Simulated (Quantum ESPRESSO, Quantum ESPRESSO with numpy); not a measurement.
# Band extrema and thermoelectric coefficients of RbCl, part 6 of 6

How do electrons and holes move in RbCl? Find the band edges, their curvature and the transport coefficients against doping.

Quantum ESPRESSO 7.5; DFT LDA, scalar-relativistic, plane waves, PseudoDojo stringent norm-conserving pseudopotentials.

So far. Step 6 (Bands along a path): On this path the gap is indirect, 5.10 eV, with the valence top at M and the conduction bottom at Γ. The least direct gap is 5.17 eV. Step 7 (Curvature at the band edges): The refined gap is 5.101 eV, within a few meV of the value on the ground-state mesh.

## 8. Boltzmann transport at constant relaxation time

Boltzmann transport with one relaxation time: doping only moves the chemical potential, and τ drops out of the Seebeck and Hall coefficients.

This step: DFT LDA, scalar-relativistic, plane waves, PseudoDojo stringent norm-conserving pseudopotentials (Quantum ESPRESSO with numpy post-processing).

Numbers from this step:

```yaml
hole_density_of_states_mass_at_300_k: 4.81 m_e, all valleys
electron_density_of_states_mass_at_300_k: 0.341 m_e, all valleys; rough where light
gap_used: 5.101 eV
```

Rigid bands, constant relaxation time; rows that the mesh does not resolve are left out; x, y and z agree. Transport, by row, the first 40 of 48 rows:

```
T (K)  doping (cm^-3, + holes)  mu - E_VBM (eV)  S x (uV/K)  sigma/tau x (1/(Ω m s))  kappa_e/tau x (W/(m K s))  S² sigma/tau x (W/(m K² s))  R_H, B along z (cm³/C)  Lorenz number (1e-8 V²/K²)  conductivity mass (m_e)  minority/majority carriers  mean S with tau ~ 1/DOS (uV/K)
  300                 -1.00e21            5.904       -25.9                  5.66e19                    4.31e14                      3.80e10                -0.00621                        2.53                    0.497                   1.80e-100                            18.6
  300                 -3.00e20            5.541       -24.1                  2.07e19                    1.50e14                      1.20e10                 -0.0208                        2.41                    0.408                    7.20e-94                           -11.1
  300                 -1.00e20            5.321       -47.8                  7.62e18                    5.33e13                      1.74e10                 -0.0624                        2.33                     0.37                    1.10e-89                           -29.3
  300                 -3.00e19            5.197       -99.4                  2.38e18                    1.54e13                      2.35e10                  -0.208                        2.15                    0.355                    4.40e-87                           -72.1
  300                 -1.00e19            5.136      -170.4                  8.07e17                    4.79e12                      2.34e10                  -0.623                        1.98                    0.349                    1.40e-85                          -135.8
  300                 -3.00e18            5.093      -264.5                  2.43e17                    1.38e12                      1.70e10                   -2.08                        1.89                    0.347                    2.40e-84                          -223.3
  300                 -1.00e18            5.061      -356.2                  8.13e16                    4.53e11                      1.03e10                   -6.23                        1.86                    0.347                    2.50e-83                          -312.6
  300                 -1.00e17                5      -553.3                  8.13e15                    4.50e10                       2.49e9                   -62.3                        1.84                    0.347                    2.60e-81                          -508.5
  300                  1.00e17           0.2038       912.6                  1.86e15                    1.26e10                       1.55e9                    32.7                        2.26                     1.51                    2.70e-81                           821.5
  300                  1.00e18           0.1442       714.2                  1.86e16                    1.26e11                       9.49e9                    3.27                        2.26                     1.52                    2.70e-83                           623.1
  300                  3.00e18           0.1158       619.7                  5.58e16                    3.77e11                      2.14e10                    1.09                        2.26                     1.52                    3.00e-84                           528.5
  300                  1.00e19           0.0844       516.3                  1.86e17                    1.26e12                      4.95e10                   0.327                        2.26                     1.52                    2.60e-85                           425.1
  300                  3.00e19           0.0555       422.9                  5.55e17                    3.77e12                      9.93e10                   0.109                        2.26                     1.52                    2.90e-86                           331.4
  300                  1.00e20           0.0225       323.3                  1.83e18                    1.25e13                      1.91e11                  0.0325                        2.28                     1.54                    2.40e-87                           230.9
  300                  3.00e20          -0.0108       239.5                  5.33e18                    3.70e13                      3.06e11                  0.0107                        2.31                     1.59                    2.20e-88                           144.5
  300                  1.00e21           -0.055       165.5                  1.64e19                    1.14e14                      4.48e11                 0.00311                        2.32                     1.72                    1.20e-89                            65.6
  600                 -1.00e21            5.885       -51.7                  5.64e19                    9.22e14                      1.51e11                -0.00626                        2.73                      0.5                    4.50e-50                            33.5
  600                 -3.00e20            5.535       -48.2                  2.06e19                    2.92e14                      4.76e10                 -0.0208                        2.37                    0.411                    1.30e-46                           -20.9
  600                 -1.00e20            5.311       -91.4                  7.50e18                    9.73e13                      6.27e10                 -0.0625                        2.16                    0.375                    3.00e-44                           -58.5
  600                 -3.00e19            5.174      -167.2                  2.34e18                    2.77e13                      6.53e10                  -0.208                        1.97                    0.362                    1.40e-42                          -128.2
  600                 -1.00e19            5.094      -251.9                  7.88e17                    8.91e12                      5.00e10                  -0.624                        1.88                    0.358                    2.00e-41                          -209.7
  600                 -3.00e18            5.024      -351.9                  2.37e17                    2.63e12                      2.94e10                   -2.08                        1.85                    0.356                    2.60e-40                          -307.9
  600                 -1.00e18            4.964      -445.5                  7.92e16                    8.73e11                      1.57e10                   -6.24                        1.84                    0.356                    2.40e-39                          -400.9
  600                 -1.00e17            4.844      -643.4                  7.93e15                    8.71e10                       3.28e9                   -62.4                        1.83                    0.355                    2.50e-37                          -598.5
  600                  1.00e17           0.4864        1045                  1.37e15                    1.41e10                       1.50e9                    30.1                        1.72                     2.06                    2.50e-37                           944.4
  600                  1.00e18           0.3673       846.4                  1.37e16                    1.41e11                       9.81e9                    3.01                        1.72                     2.06                    2.50e-39                             746
  600                  3.00e18           0.3105       751.7                  4.11e16                    4.24e11                      2.32e10                       1                        1.72                     2.06                    2.80e-40                           651.3
  600                  1.00e19           0.2482       648.1                  1.37e17                    1.41e12                      5.75e10                   0.301                        1.72                     2.06                    2.50e-41                           547.7
  600                  3.00e19           0.1912       553.6                  4.10e17                    4.23e12                      1.26e11                     0.1                        1.72                     2.06                    2.80e-42                           453.4
  600                  1.00e20           0.1283       450.8                  1.36e18                    1.40e13                      2.77e11                  0.0299                        1.71                     2.07                    2.50e-43                             351
  600                  3.00e20           0.0697       358.6                  4.04e18                    4.13e13                      5.19e11                 0.00987                         1.7                     2.09                    2.60e-44                           260.1
  600                  1.00e21           0.0017         262                  1.30e19                    1.30e14                      8.89e11                 0.00286                        1.67                     2.18                    2.10e-45                           168.9
  900                 -1.00e21            5.859         -76                  5.60e19                    1.43e15                      3.23e11                -0.00628                        2.84                    0.503                    4.40e-33                            30.5
  900                 -3.00e20            5.522       -75.6                  2.02e19                    4.48e14                      1.16e11                 -0.0209                        2.46                    0.418                    1.10e-30                           -30.1
  900                 -1.00e20            5.292      -128.8                  7.35e18                    1.39e14                      1.22e11                 -0.0626                        2.11                    0.384                    6.60e-29                           -85.6
  900                 -3.00e19            5.137      -214.4                  2.28e18                    3.97e13                      1.05e11                  -0.209                        1.94                    0.371                    1.60e-27                          -168.4
  900                 -1.00e19            5.033      -303.2                  7.68e17                    1.30e13                      7.06e10                  -0.625                        1.88                    0.367                    1.90e-26                          -255.7
  900                 -3.00e18            4.933      -404.8                  2.31e17                    3.86e12                      3.79e10                   -2.08                        1.85                    0.366                    2.30e-25                          -356.7
  900                 -1.00e18            4.846      -498.9                  7.71e16                    1.28e12                      1.92e10                   -6.25                        1.85                    0.365                    2.10e-24                          -450.5
  900                 -1.00e17            4.667        -697                  7.72e15                    1.28e11                       3.75e9                   -62.5                        1.85                    0.365                    2.10e-22                          -648.5
```

Mean of the diagonal. Seebeck coefficient against p-type doping:

```
p-type doping (cm^-3)  300 K (μV/K)  600 K (μV/K)  900 K (μV/K)
               1.0e17           913          1045          1098
               1.0e18           714           846           900
               3.0e18           620           752           805
               1.0e19           516           648           701
               3.0e19           423           554           607
               1.0e20           323           451           503
               3.0e20           240           359           409
               1.0e21           166           262           308
```

The density of states has structure finer than the step of the table below, so its rows give means over 0.25 eV, whole bins alone (the curve runs from -1.5 to 6.58 eV). Peaks (eV: height): -1.140: 5.93, -0.220: 8.10.

The density of states by energy, zero at the valence-band maximum; means over each step:

```
energy (eV)  density of states (states/eV/cell)
      -1.25                                4.73
      -1.00                                3.78
      -0.75                                3.25
      -0.50                                3.42
      -0.25                                5.95
       0.00                               0.784
       0.25                                   0
       0.50                                   0
       0.75                                   0
       1.00                                   0
       1.25                                   0
       1.50                                   0
       1.75                                   0
       2.00                                   0
       2.25                                   0
       2.50                                   0
       2.75                                   0
       3.00                                   0
       3.25                                   0
       3.50                                   0
       3.75                                   0
       4.00                                   0
       4.25                                   0
       4.50                                   0
       4.75                                   0
       5.00                             0.00114
       5.25                              0.0285
       5.50                              0.0569
       5.75                               0.102
       6.00                               0.380
       6.25                               0.693
```

Settings: bands on 18×18×18 points, 1452 star functions (5 a point), sums on 105×105×105; no shift of the gap.

The thermal density-of-states mass of electrons, 0.34 mₑ, agrees with 0.34 mₑ from the curvature and the valley count.

## 9. Results

```yaml
gap: 5.101 eV, indirect
valence_band_maximum: M
conduction_band_minimum: Γ
electron_masses_m: 0.336, 0.336, 0.336
hole_masses_m: 0.515, 3.67, 3.67
hole_valleys: 3
seebeck_coefficient_at_300_k_n_type_1e19_cm_minus3_x_y_z: -170, -170, -170 µV/K
seebeck_coefficient_at_300_k_p_type_1e19_cm_minus3_x_y_z: 516, 516, 516 µV/K
```

**Reading.** RbCl has an indirect gap of 5.10 eV at this level, from M to Γ, with conductivity masses of 0.34 mₑ (from the curvature) for electrons and 1.2 mₑ for holes. The conduction valley is nearly isotropic. At 1e20 cm⁻³ and 300 K the power factor over τ is larger for holes, by a factor of 11; equal relaxation times are assumed, which favours heavy bands. Between 1e17 and 1e18 cm⁻³ the Seebeck coefficient of holes falls by 198 µV/K, the (k/e) ln 10 = 198 µV/K a decade of a non-degenerate gas. At 300 K and 1e18 cm⁻³ the holes give a Lorenz number of 2.26e-8 V²/K², against 1.86e-8 for one parabolic band: non-parabolic or further bands raise it, and so does an edge that the interpolation resolves poorly, so the value is rough. Holes in wide-gap halides tend to trap themselves and hop, and such crystals are hard to dope, so the p-type rows are formal. Semilocal functionals usually give gaps that are too small, and light masses that are too light along with them. Spin–orbit coupling is left out, which can shift and split bands of the heavier elements.

Measured cost of this study's runs, whether or not they are used above (Quantum ESPRESSO's pw.x, LDA, RbCl, 2 atoms, cutoff 56 Ry), all on 4 MPI ranks of Arm Neoverse V2, shared host:

| run | k-mesh | dense mesh | runs | wall time |
| --- | --- | --- | --- | --- |
| SCF | 4×4×4 | – | 1 | 1.7 s |
| cell relaxation | 6×6×6 | – | 1 | 14 s |
| SCF | 6×6×6 | – | 1 | 2.6 s |
| states at fixed density | 18×18×18 | 18×18×18 | 1 | 20 s |
| bands at fixed density | – | – | 2 | 5.3 to 16 s each |

Each time is that of one step. Some steps read the files of earlier runs, which need not all be listed here.

[Launcher and loader lines and one remark on files are left out of these logs.]

[Logs are printed without paths, hosts, clocks, repeated set-up lines and the standing remarks that a program may print on its own settings, such as how far it seeks lower states.]

[Hosts, paths, dates, database ids (printed as entryN), source tags and the programs' standing remarks are cut or masked in the printed files.]
